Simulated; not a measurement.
**Zn_Ga in GaN (P6_3mc), charge 0**

Wanted: the geometry of Zn_Ga at charge 0 in GaN (P6_3mc), and the states that it brings. We take a cell of 72 host atoms with 1 Ga taken out and 1 Zn put in.

Program: an electronic-structure code. Level of theory: plane-wave PAW DFT, r2SCAN; relaxation and single points of a defect supercell. Results are calculated unless marked as measured.

## (1) The structure

The cell holds 72 atoms: 35 Ga, 36 N and 1 Zn. Cell: a = 9.550 Å, b = 9.550 Å, c = 10.368 Å, α = 90.0°, β = 90.0°, γ = 120.0°. It derives from GaN (space group P6_3mc). Nearest the centre at fractional (0.444, 0.556, 0.500): Zn34 at 0.00 Å, N11 at 1.95 Å, N43 at 1.95 Å, N35 at 1.95 Å, N40 at 1.95 Å, Ga9 at 3.18 Å, Ga13 at 3.18 Å, Ga41 at 3.18 Å.

Coordinates:

```xyz
72
Lattice="9.5498 0.0000 0.0000 -4.7749 8.2704 0.0000 0.0000 0.0000 10.3677" Properties=species:S:1:pos:R:3 pbc="T T T"
Ga    1.5916    0.9189    2.5873
Ga    0.0000    1.8379    5.1792
N     1.5916    0.9189    4.5405
N     0.0000    1.8379    1.9486
Ga    1.5916    0.9189    7.7711
Ga    0.0000    1.8379   10.3630
N     1.5916    0.9189    9.7243
N     0.0000    1.8379    7.1324
Ga    0.0000    3.6757    2.5873
Ga   -1.5916    4.5947    5.1792
N     0.0000    3.6757    4.5405
N    -1.5916    4.5947    1.9486
Ga    0.0000    3.6757    7.7711
Ga   -1.5916    4.5947   10.3630
N     0.0000    3.6757    9.7243
N    -1.5916    4.5947    7.1324
Ga   -1.5916    6.4325    2.5873
Ga   -3.1833    7.3515    5.1792
N    -1.5916    6.4325    4.5405
N    -3.1833    7.3515    1.9486
Ga   -1.5916    6.4325    7.7711
Ga   -3.1833    7.3515   10.3630
N    -1.5916    6.4325    9.7243
N    -3.1833    7.3515    7.1324
Ga    4.7749    0.9189    2.5873
Ga    3.1833    1.8379    5.1792
N     4.7749    0.9189    4.5405
N     3.1833    1.8379    1.9486
Ga    4.7749    0.9189    7.7711
Ga    3.1833    1.8379   10.3630
N     4.7749    0.9189    9.7243
N     3.1833    1.8379    7.1324
Ga    3.1833    3.6757    2.5873
Zn    1.5916    4.5947    5.1792
N     3.1833    3.6757    4.5405
N     1.5916    4.5947    1.9486
Ga    3.1833    3.6757    7.7711
Ga    1.5916    4.5947   10.3630
N     3.1833    3.6757    9.7243
N     1.5916    4.5947    7.1324
Ga    1.5916    6.4325    2.5873
Ga    0.0000    7.3515    5.1792
N     1.5916    6.4325    4.5405
N     0.0000    7.3515    1.9486
Ga    1.5916    6.4325    7.7711
Ga    0.0000    7.3515   10.3630
N     1.5916    6.4325    9.7243
N     0.0000    7.3515    7.1324
Ga    7.9582    0.9189    2.5873
Ga    6.3665    1.8379    5.1792
N     7.9582    0.9189    4.5405
N     6.3665    1.8379    1.9486
Ga    7.9582    0.9189    7.7711
Ga    6.3665    1.8379   10.3630
N     7.9582    0.9189    9.7243
N     6.3665    1.8379    7.1324
Ga    6.3665    3.6757    2.5873
Ga    4.7749    4.5947    5.1792
N     6.3665    3.6757    4.5405
N     4.7749    4.5947    1.9486
Ga    6.3665    3.6757    7.7711
Ga    4.7749    4.5947   10.3630
N     6.3665    3.6757    9.7243
N     4.7749    4.5947    7.1324
Ga    4.7749    6.4325    2.5873
Ga    3.1833    7.3515    5.1792
N     4.7749    6.4325    4.5405
N     3.1833    7.3515    1.9486
Ga    4.7749    6.4325    7.7711
Ga    3.1833    7.3515   10.3630
N     4.7749    6.4325    9.7243
N     3.1833    7.3515    7.1324
```

Screening for the image-charge correction: ε∞ = (5.83, 5.83, 6.02), ε0 = (10.10, 10.10, 11.19), computed on the host (DFPT, PBEsol, on the r2SCAN cell), and a cell off the functional's own equilibrium shifts the ionic part.

The cell's shortest repeat is 9.5 Å.

The total moment is held at 1 μB.

## (2) Geometry, r2SCAN

Each atom starts 0.05 Å or so off its site in a random direction: a symmetric start keeps its symmetry, and would miss off-centre moves and Jahn–Teller distortions. Forces are taken at one point at (¼, ¼, ¼). The electron count is odd, so at least one spin is unpaired; this run locks the moment at 1 μB.

q0_M1.relax/input.yaml reads:

```yaml
crystal:
  lattice:
    - [3.18327254, 0.0, 0.0]
    - [-1.59163627, 2.75679489, 0.0]
    - [0.0, 0.0, 5.18383161]
  atoms:
    - { symbol: Ga, position: [0.66666667, 0.33333333, 0.49910624] }
    - { symbol: Ga, position: [0.33333333, 0.66666667, 0.99910624] }
    - { symbol: "N", position: [0.66666667, 0.33333333, 0.87589376] }
    - { symbol: "N", position: [0.33333333, 0.66666667, 0.37589376] }
  supercell: [3, 3, 2]
  defects: [{ substitution: { at: 33, symbol: Zn } }]
basis:
  ecutwfc: 500
  xc_grid: 2
hamiltonian:
  xc: r2scan
  pseudopotentials: { kind: paw, paw: { folder: soft_1 } }
kpoints:
  mp_grid: { grid: [1, 1, 1], shift: [0.25, 0.25, 0.25] }
magnetization:
  spin_polarized: true
  initial_magnetization: 1
  spin_locking: { lock_magnetization: hard }
scf:
  occupations: { method: fixed }
  max_iter: 60
output:
  forces: true
  charged_corrections: { epsilon: [5.83, 5.83, 6.02], static_epsilon: [10.1, 10.1, 11.19] }
relax:
  f_tol: 0.02
  max_steps: 80
  random_displacement: { amplitude: 0.05, seed: 9769 }
checkpoint:
  write: "../q0_M1.relax.run"
  compress: false
  write_wavefunctions: true
  write_every: 100000
```

The run is started by

```console
> dft run input.yaml --threads 4 --pin off --max-ram 15073MiB --backend cpu --events-out ev --progress --plain --runs-dir out
```

Numbers of over 12 decimals in the logs are rounded to 6 here.

The program printed:

```text
[... repeated set-up lines and file paths are left out, and long positions are rounded to six places ...]
Warning: This run holds its total moment fixed (magnetization.spin_locking.lock_magnetization: hard) and mixes its density by anderson or broyden (scf.mixing.algorithm, typed or taken by auto). [...]
Engine: dft, aarch64-unknown-linux-gnu
Pseudopotentials: kind: paw
Pseudopotential: Ga, paw, valence charge 13, recommended cutoff 500 eV (meta_gga), soft_1/Ga.paw
Pseudopotential: N, paw, valence charge 5, recommended cutoff 500 eV (meta_gga), soft_1/N.paw
Pseudopotential: Zn, paw, valence charge 12, recommended cutoff 500 eV (meta_gga), soft_1/Zn.paw
Functional definition: r2SCAN
  parameter k0 = 0.174
  parameter k1 = 0.065
  parameter a1 = 4.9479
  exchange = r2scan_x(k0 = k0, k1 = k1, a1 = a1)
  correlation = r2scan_c
Crystal: 72 atoms, lattice volume = 818.845 Å³
Basis set: ecut = 500 eV, 20899 PW (Γ), exchange–correlation on 144×144×160 points (8 copies of the dense FFT grid, shifted against one another)
Bands: 396, of which v1, the nominal top of the filled ones, is band 324 counted from 1 (323 counted from 0)
Symmetry: 1 space group operations
k-points: 1
Non-local potential: Ga, projectors of the file, l = 0: 2, l = 1: 2, l = 2: 3, l = 3: 1
Non-local potential: N, projectors of the file, l = 0: 2, l = 1: 2, l = 2: 1
Non-local potential: Zn, projectors of the file, l = 0: 2, l = 1: 2, l = 2: 3, l = 3: 1
PAW form: soft (Blöchl's): semilocal exchange-correlation on the pseudo side does not see the compensation charge
PAW frozen core: Ga, regenerated for the run's functional (the file was generated under x = pbe(κ = 0.804, μ = 0.219515), c = pbe(β = 0.066725))
PAW frozen core: N, regenerated for the run's functional (the file was generated under x = pbe(κ = 0.804, μ = 0.219515), c = pbe(β = 0.066725))
PAW frozen core: Zn, regenerated for the run's functional (the file was generated under x = pbe(κ = 0.804, μ = 0.219515), c = pbe(β = 0.066725))
PAW one-centre angular grid: Ga, 590 points (default); XC on 160 Gauss nodes
PAW one-centre angular grid: N, 302 points (default); XC on 160 Gauss nodes
PAW one-centre angular grid: Zn, 590 points (default); XC on 160 Gauss nodes
Initial density: superposition of atomic densities (chi_scale 0.1, normalization cell, long waves kept (reshape's long-wave potential 0.06 eV rms))
Starting moments: Σ|m| = 1 μB on 72 of 72 sites
Initial wavefunctions: pseudopotential atomic-orbital guess
Functional: x = r2scan, c = r2scan; τ floored in thin density (d = 2e-4 eV/Å³)
SCF iter   1: F=—  HF=-149898.786171 eV  |F-HF|=—  |Δ(HF+E_count)|=         —  Δρ=5.74e-2 (↑5.70e-2 ↓5.74e-2)  dr2=8.58e1  dr2_τ=2.51e0  dr2_m=7.19e-2  M=1.000 μB ∫|m|=1.044 μB  β_m=1.20  ethr=3.10e-3  ⟨swp⟩=4.0  Hψ=2072  notcnv=0  defer=136
preconditioner: auto → Resta (q_TF=auto, 2.623 Å⁻¹)  ε∞=4.5  [insulator: Δε(μ)=0.035 eV  Ē_g=17.720 eV  n_scr=236 (ndim 8)  ℏωp=33.0 eV  f_vac=0.000  ε∞_Penn≈4.5]
spin=Collinear: Resta preconditioning applied to the charge; magnetization (m = ρ↑ − ρ↓) channel mixes plain (no charge-response kernel on spin).
SCF iter   2: F=—  HF=-149884.771881 eV  |F-HF|=—  |Δ(HF+E_count)|=    1.40e1  Δρ=3.66e-2 (↑3.66e-2 ↓3.62e-2)  dr2=3.08e1  dr2_τ=1.24e-1  dr2_m=3.45e-3  M=1.000 μB ∫|m|=1.208 μB  β_m=1.20  ethr=3.10e-3  ⟨swp⟩=2.0  Hψ=1505  notcnv=0  defer=137  κ⁻¹=1.0e0(r=1)
SCF iter   3: F=—  HF=-149882.491385 eV  |F-HF|=—  |Δ(HF+E_count)|=    2.28e0  Δρ=1.69e-2 (↑1.65e-2 ↓1.69e-2)  dr2=4.96e0  dr2_τ=2.96e-2  dr2_m=1.91e-3  M=1.000 μB ∫|m|=1.242 μB  β_m=1.20  ethr=3.10e-3  ⟨swp⟩=2.0  Hψ=1303  notcnv=0  defer=138  κ⁻¹=7.7e-2(r=2)
SCF iter   4: F=—  HF=-149882.480752 eV  |F-HF|=—  |Δ(HF+E_count)|=   1.06e-2  Δρ=9.25e-3 (↑9.25e-3 ↓9.16e-3)  dr2=1.55e0  dr2_τ=1.52e-2  dr2_m=2.30e-3  M=1.000 μB ∫|m|=1.211 μB  β_m=1.20  ethr=7.67e-4  ⟨swp⟩=2.0  Hψ=877  notcnv=0  defer=138  κ⁻¹=1.1e-2(r=3)
SCF iter   5: F=—  HF=-149882.396730 eV  |F-HF|=—  |Δ(HF+E_count)|=   8.40e-2  Δρ=2.37e-3 (↑2.37e-3 ↓2.34e-3)  dr2=1.24e-1  dr2_τ=8.69e-4  dr2_m=1.20e-3  M=1.000 μB ∫|m|=1.201 μB  β_m=1.20  ethr=2.40e-4  ⟨swp⟩=2.0  Hψ=1034  notcnv=0  defer=141  κ⁻¹=6.3e-4(r=4)
SCF iter   6: F=—  HF=-149882.436779 eV  |F-HF|=—  |Δ(HF+E_count)|=   4.00e-2  Δρ=1.81e-3 (↑1.64e-3 ↓1.81e-3)  dr2=4.42e-2  dr2_τ=4.87e-4  dr2_m=2.21e-3  M=1.000 μB ∫|m|=1.204 μB  β_m=1.20  ethr=1.91e-5  ⟨swp⟩=3.0  Hψ=1259  notcnv=0  defer=141  κ⁻¹=4.0e-4(r=5)
SCF iter   7: F=—  HF=-149882.455627 eV  |F-HF|=—  |Δ(HF+E_count)|=   1.88e-2  Δρ=1.49e-3 (↑1.29e-3 ↓1.49e-3)  dr2=3.30e-2  dr2_τ=2.48e-4  dr2_m=1.38e-3  M=1.000 μB ∫|m|=1.204 μB  β_m=1.20  ethr=6.82e-6  ⟨swp⟩=2.0  Hψ=1255  notcnv=0  defer=141  κ⁻¹=1.3e-4(r=6)
SCF iter   8: F=—  HF=-149882.461379 eV  |F-HF|=—  |Δ(HF+E_count)|=   5.75e-3  Δρ=9.70e-4 (↑9.47e-4 ↓9.70e-4)  dr2=1.31e-2  dr2_τ=1.03e-4  dr2_m=2.06e-4  M=1.000 μB ∫|m|=1.203 μB  β_m=1.20  ethr=5.10e-6  ⟨swp⟩=2.5  Hψ=1280  notcnv=0  defer=141  κ⁻¹=6.7e-5(r=7)
SCF iter   9: F=—  HF=-149882.468367 eV  |F-HF|=—  |Δ(HF+E_count)|=   6.99e-3  Δρ=5.70e-4 (↑3.89e-4 ↓5.70e-4)  dr2=4.15e-3  dr2_τ=8.18e-5  dr2_m=6.25e-4  M=1.000 μB ∫|m|=1.206 μB  β_m=1.20  ethr=2.03e-6  ⟨swp⟩=2.0  Hψ=1246  notcnv=0  defer=141  κ⁻¹=3.8e-5(r=8)
SCF iter  10: F=—  HF=-149882.469315 eV  |F-HF|=—  |Δ(HF+E_count)|=   9.49e-4  Δρ=1.46e-4 (↑1.15e-4 ↓1.46e-4)  dr2=3.47e-4  dr2_τ=4.05e-6  dr2_m=1.69e-5  M=1.000 μB ∫|m|=1.205 μB  β_m=1.20  ethr=6.41e-7  ⟨swp⟩=2.0  Hψ=1412  notcnv=0  defer=139  κ⁻¹=1.3e-5(r=8)
SCF iter  11: F=—  HF=-149882.469522 eV  |F-HF|=—  |Δ(HF+E_count)|=   2.06e-4  Δρ=7.40e-5 (↑7.34e-5 ↓7.40e-5)  dr2=7.37e-5  dr2_τ=9.13e-7  dr2_m=1.44e-6  M=1.000 μB ∫|m|=1.204 μB  β_m=1.20  ethr=5.36e-8  ⟨swp⟩=2.0  Hψ=1276  notcnv=0  defer=141  κ⁻¹=2.5e-5(r=8)
SCF iter  12: F=—  HF=-149882.469679 eV  |F-HF|=—  |Δ(HF+E_count)|=   1.57e-4  Δρ=4.82e-5 (↑4.34e-5 ↓4.82e-5)  dr2=2.89e-5  dr2_τ=3.24e-7  dr2_m=5.86e-7  M=1.000 μB ∫|m|=1.204 μB  β_m=1.20  ethr=1.14e-8  ⟨swp⟩=2.0  Hψ=1295  notcnv=0  defer=141  κ⁻¹=5.2e-6(r=8)
SCF iter  13: F=—  HF=-149882.469760 eV  |F-HF|=—  |Δ(HF+E_count)|=   8.10e-5  Δρ=2.11e-5 (↑2.11e-5 ↓2.00e-5)  dr2=6.31e-6  dr2_τ=7.99e-8  dr2_m=2.91e-7  M=1.000 μB ∫|m|=1.204 μB  β_m=1.20  ethr=1.55e-9  ⟨swp⟩=2.0  Hψ=2607  notcnv=0  κ⁻¹=2.9e-5(r=8)
SCF iter  14: F=-149882.469768 eV  HF=-149882.469767 eV  |F-HF|=7.65e-7  |Δ(HF+E_count)|=   7.13e-6  Δρ=1.46e-5 (↑1.31e-5 ↓1.46e-5)  dr2=3.62e-6  dr2_τ=2.27e-8  dr2_m=5.10e-8  M=1.000 μB ∫|m|=1.204 μB  ethr=9.76e-10  ⟨swp⟩=3.0  Hψ=2080  notcnv=0
SCF 1 converged in 14 iterations: F = -149882.469768 eV  dr2 = 3.62e-6
[...]
SCF iter   1: F=—  HF=-149884.352924 eV  |F-HF|=—  |Δ(HF+E_count)|=         —  Δρ=1.45e-4 (↑1.27e-4 ↓1.45e-4)  dr2=2.42e-4  dr2_τ=1.63e-4  dr2_m=9.60e-6  M=1.000 μB ∫|m|=1.224 μB  β_m=1.20  ethr=2.53e-7  ⟨swp⟩=4.0  Hψ=1789  notcnv=0  defer=141
SCF iter   2: F=—  HF=-149884.353125 eV  |F-HF|=—  |Δ(HF+E_count)|=   2.01e-4  Δρ=9.98e-5 (↑9.41e-5 ↓9.98e-5)  dr2=1.28e-4  dr2_τ=3.40e-7  dr2_m=9.87e-7  M=1.000 μB ∫|m|=1.224 μB  β_m=1.20  ethr=3.73e-8  ⟨swp⟩=2.0  Hψ=1511  notcnv=0  defer=132  κ⁻¹=1.0e0(r=1)
SCF iter   3: F=—  HF=-149884.353112 eV  |F-HF|=—  |Δ(HF+E_count)|=   1.31e-5  Δρ=5.09e-5 (↑5.09e-5 ↓5.02e-5)  dr2=3.33e-5  dr2_τ=2.46e-7  dr2_m=1.62e-7  M=1.000 μB ∫|m|=1.224 μB  β_m=1.20  ethr=1.97e-8  ⟨swp⟩=2.0  Hψ=1241  notcnv=0  defer=132  κ⁻¹=1.9e-1(r=2)
SCF iter   4: F=—  HF=-149884.353633 eV  |F-HF|=—  |Δ(HF+E_count)|=   5.20e-4  Δρ=1.94e-5 (↑1.93e-5 ↓1.94e-5)  dr2=7.50e-6  dr2_τ=5.17e-8  dr2_m=1.42e-7  M=1.000 μB ∫|m|=1.224 μB  β_m=1.20  ethr=5.14e-9  ⟨swp⟩=2.0  Hψ=1242  notcnv=0  defer=132  κ⁻¹=1.3e-2(r=3)
SCF iter   5: F=—  HF=-149884.353635 eV  |F-HF|=—  |Δ(HF+E_count)|=   1.96e-6  Δρ=7.63e-6 (↑7.21e-6 ↓7.63e-6)  dr2=1.49e-6  dr2_τ=1.50e-8  dr2_m=4.99e-8  M=1.000 μB ∫|m|=1.224 μB  β_m=1.20  ethr=1.16e-9  ⟨swp⟩=2.0  Hψ=1275  notcnv=0  defer=132  κ⁻¹=3.2e-3(r=4)
SCF iter   6: F=—  HF=-149884.353635 eV  |F-HF|=—  |Δ(HF+E_count)|=   5.74e-7  Δρ=4.89e-6 (↑4.42e-6 ↓4.89e-6)  dr2=6.57e-7  dr2_τ=2.93e-9  dr2_m=7.05e-9  M=1.000 μB ∫|m|=1.224 μB  β_m=1.20  ethr=2.31e-10  ⟨swp⟩=2.0  Hψ=1242  notcnv=0  defer=132  κ⁻¹=7.6e-4(r=5)
SCF iter   7: F=—  HF=-149884.353635 eV  |F-HF|=—  |Δ(HF+E_count)|=   8.76e-8  Δρ=2.86e-6 (↑2.86e-6 ↓2.62e-6)  dr2=2.00e-7  dr2_τ=1.07e-9  dr2_m=2.96e-9  M=1.000 μB ∫|m|=1.224 μB  β_m=1.20  ethr=1.02e-10  ⟨swp⟩=2.0  Hψ=1242  notcnv=0  defer=132  κ⁻¹=3.6e-4(r=6)
SCF iter   8: F=—  HF=-149884.353635 eV  |F-HF|=—  |Δ(HF+E_count)|=   1.11e-8  Δρ=8.90e-7 (↑7.08e-7 ↓8.90e-7)  dr2=1.49e-8  dr2_τ=2.38e-10  dr2_m=9.03e-10  M=1.000 μB ∫|m|=1.224 μB  β_m=1.20  ethr=1.55e-11  ⟨swp⟩=3.0  Hψ=2029  notcnv=0  κ⁻¹=8.0e-5(r=7)
SCF iter   9: F=-149884.353635 eV  HF=-149884.353635 eV  |F-HF|=9.98e-9  |Δ(HF+E_count)|=   7.86e-9  Δρ=4.82e-7 (↑4.18e-7 ↓4.82e-7)  dr2=4.35e-9  dr2_τ=4.17e-11  dr2_m=9.95e-11  M=1.000 μB ∫|m|=1.224 μB  ethr=2.31e-12  ⟨swp⟩=2.0  Hψ=1447  notcnv=0
SCF 6 converged in 9 iterations: F = -149884.353635 eV  dr2 = 4.35e-9
relax step   6: F+E_penalty+E_count = -149884.35363526 eV  Δ(F+E_penalty+E_count) = -3.466e-4 eV  max|allowed force component| = 8.439e-3 eV/Å  Δτ_max = 0.0022 Å  (9 SCF iters, accepted)
NSCF: frozen V_eff on 1 k-points
the band table was solved once a step of the walk had ended and its energy, with any forces and stress, was formed, with the checks that follow a solve (3006 applications of the Hamiltonian). They found nothing against the state; [...]
iter 1 solved again at ethr=1.00e-12 eV; its pass at ethr=3.10e-3 eV (dr2=4.35e-9 eV) is discarded
SCF iter   1: F=—  HF=-149884.353635 eV  |F-HF|=—  |Δ(HF+E_count)|=         —  Δρ=4.82e-7 (↑4.18e-7 ↓4.82e-7)  dr2=4.33e-9  dr2_τ=4.18e-11  dr2_m=1.01e-10  M=1.000 μB ∫|m|=1.224 μB  β_m=1.20  ethr=1.00e-12  ⟨swp⟩=2.0  Hψ=2846  notcnv=0
SCF iter   2: F=-149884.353635 eV  HF=-149884.353635 eV  |F-HF|=5.82e-9  |Δ(HF+E_count)|=   5.53e-9  Δρ=3.45e-7 (↑3.31e-7 ↓3.45e-7)  dr2=2.37e-9  dr2_τ=1.79e-11  dr2_m=1.13e-11  M=1.000 μB ∫|m|=1.224 μB  ethr=1.00e-12  ⟨swp⟩=2.0  Hψ=1446  notcnv=0
SCF 7 converged in 2 iterations: F = -149884.353635 eV  dr2 = 2.37e-9
NSCF: frozen V_eff on 1 k-points
the band table was solved once a step of the walk had ended and its energy, with any forces and stress, was formed, with the checks that follow a solve (2238 applications of the Hamiltonian). They found nothing against the state; [...]
SCF converged after 2 iterations
Stability not checked: this state was not tested for a lower state beside it, because the mixer in use, unlike msr1, does not test its closes by its own steps (another_mixer; see scf.mixing.algorithm and scf.lower_state_search)
Magnetization: 1.0000 μB (324.0000 up, 323.0000 down)
Absolute magnetization: 1.2282 μB (∫|ρ↑−ρ↓|, with the PAW one-centre terms)
Spin contamination: 0.0037 ħ² per cell (⟨S²⟩ above its minimum at these occupations)
Per-site moments (μB) at R_I (Å): [(2.99295327083943e-5, 0.801198), (0.000550332, 0.789955), (0.015561, 0.800117), [... 69 left out ...]
Free energy (F): -149884.353635 eV
Harris-Foulkes:  -149884.353635 eV  (|F-HF|=5.82e-9)
Internal energy: -149884.353635 eV  (E = F + TS)
E sigma→0 (E₀):  -149884.353635 eV
Fermi energy:    9.204975 (↑ 9.161561, ↓ 9.204975) eV
--- Per-component energies (eV) ---
  E_band       = -495.321793
  E_kinetic    = 8688.661445
  E_local      = -51611.746670  (includes V_loc(G=0)·N_el)
  E_nonlocal   = -994.250439
  E_hartree    = 32231.068935
  E_xc         = -4183.807692
  E_vxc        = -5035.595223  (∫ρ·V_xc dr)
  E_paw        = -76994.230251  (= ΣΔE_a)
  E_vpaw       = -16279.159722  (= ΣTr[D̂ρ^β])
  E_aug_tail   = 0.000912  (compensation charges beyond the density's cutoff)
  E_vtau       = 274.629961  (kinetic-family band-sum trace: ∫τ·v_τ [+ j·A + Jᵃ·Aᵃ] dr)
  E_ewald      = -56995.945640
  E_core_change = -24.104237  (= ΣΔE_core)
  E_smearing   = -0.000000  (= −TS)
  E_closure    = -0.000000  (closes the sum)
  Σ components = -149884.353635   (vs F -149884.353635, Δ=0.00e0)
--- Forces (eV/Å), atoms counted from 1 ---
  atom   1  Ga    -0.00043312     0.00021643     0.00065015
  atom   2  Ga    -0.00123884    -0.00013716     0.00047897
  [... 6 atoms left out ...]
  atom   9  Ga    -0.00643864    -0.00057472    -0.00091512
  [... 1 atom left out ...]
  atom  11  N      0.00314666    -0.00241964     0.00005996
  [... 1 atom left out ...]
  atom  13  Ga    -0.00140828     0.00027398    -0.00268324
  [... 19 atoms left out ...]
  atom  33  Ga    -0.00768863     0.00249589    -0.00353811
  atom  34  Zn    -0.00270702     0.00318958     0.00645156
  atom  35  N      0.00111232    -0.00368788     0.00555871
  [... 4 atoms left out ...]
  atom  40  N      0.00755248    -0.00275439     0.00047050
  atom  41  Ga    -0.00447217     0.00527677    -0.00049635
  [... 1 atom left out ...]
  atom  43  N      0.00164884    -0.00411921     0.00135873
  [... 1 atom left out ...]
  atom  45  Ga    -0.00275612    -0.00101602    -0.00269278
  [... 27 atoms left out ...]
  max |Σ_I F_I| component: 1.05e-2 eV/Å
--- Band table (eV) ---
  k-point 0 ↑: bands = ["-7.1810", "-6.9938", "-6.9368", "-6.8931", [... 388 left out ...] "18.4954", "18.6006", "18.6936", "18.8792"]
  k-point 0 ↓: bands = ["-7.1556", "-6.9646", "-6.9139", "-6.8639", [... 388 left out ...] "18.5221", "18.6158", "18.7383", "18.8880"]
--- Relaxed structure (6 steps of the walk, 6 accepted, 0 SCFs on fresh bases) ---
  F+E_penalty+E_count = -149884.35363526 eV   max|allowed force component| = 8.439e-3 eV/Å
  atoms:
    - { symbol: Ga, position: [0.222486, 0.111092, 0.249567] }
    - { symbol: Ga, position: [0.111013, 0.223611, 0.499699] }
    [... 6 atoms left out ...]
    - { symbol: Ga, position: [0.222221, 0.443815, 0.249999] }
    [... 1 atom left out ...]
    - { symbol: N, position: [0.215798, 0.440675, 0.435476] }
    [... 1 atom left out ...]
    - { symbol: Ga, position: [0.223875, 0.444412, 0.750074] }
    [... 19 atoms left out ...]
    - { symbol: Ga, position: [0.555924, 0.444536, 0.248731] }
    - { symbol: Zn, position: [0.442582, 0.558118, 0.502037] }
    - { symbol: N, position: [0.559303, 0.441247, 0.435207] }
    [... 4 atoms left out ...]
    - { symbol: N, position: [0.445119, 0.555644, 0.693716] }
    - { symbol: Ga, position: [0.556770, 0.778319, 0.250021] }
    [... 1 atom left out ...]
    - { symbol: N, position: [0.559914, 0.784830, 0.435463] }
    [... 1 atom left out ...]
    - { symbol: Ga, position: [0.556308, 0.776843, 0.750050] }
    [... 27 atoms left out ...]
```

Elapsed: 7.3 min, on 4 threads of Arm Neoverse V2, shared host; peak memory 5 GiB.

The steps of the relaxation:

```
step  energy less that of the first step (eV)  largest force component (eV/Å)
   1                                   0.0000                          1.5604
   2                                  -1.3284                          0.8742
   3                                  -1.8654                          0.2189
   4                                  -1.8778                          0.1132
   5                                  -1.8835                          0.0331
   6                                  -1.8839                          0.0084
```

The atoms that moved most (Å, from the sites as typed, ahead of the random displacement, the mean shift of all atoms taken out):

```
atom      dx      dy      dz  length
 N35   0.050  -0.029  -0.030   0.065
 N11  -0.045  -0.034  -0.027   0.062
 N43   0.006   0.056  -0.027   0.062
 N40   0.005  -0.002   0.058   0.058
Zn34  -0.032   0.018   0.024   0.044
Ga58  -0.011   0.016   0.008   0.021
Ga26  -0.018   0.001   0.009   0.020
Ga13   0.014  -0.003   0.004   0.015
```

The largest force component ends at 0.0084 eV/Å, within the tolerance of 0.02 eV/Å. The energy fell by 1.88 eV, counted from the randomly displaced start.

Neighbours of Zn34 at the end:

```
atom  distance (Å)
 N40         1.988
 N43         1.998
 N11         1.999
 N35         2.052
Ga42         3.143
Ga10         3.144
Ga45         3.144
Ga13         3.144
Ga66         3.180
 Ga2         3.181
Ga37         3.183
Ga41         3.185
 Ga9         3.186
Ga58         3.204
```

(Part 1 of 2 ends here.)

[Logs are printed without paths, hosts, clocks, repeated set-up lines and the standing remarks that a program may print on its own settings, such as how far it seeks lower states.]

[Hosts, paths, dates, database ids (printed as entryN), source tags and the programs' standing remarks are cut or masked in the printed files.]

[A defect's name tells the site on which it was built; relaxed atoms can leave that site.]

[For some hosts the program warned that the k-mesh of the response run may be too coarse for force constants and the static dielectric constant; such warnings are not shown here.]
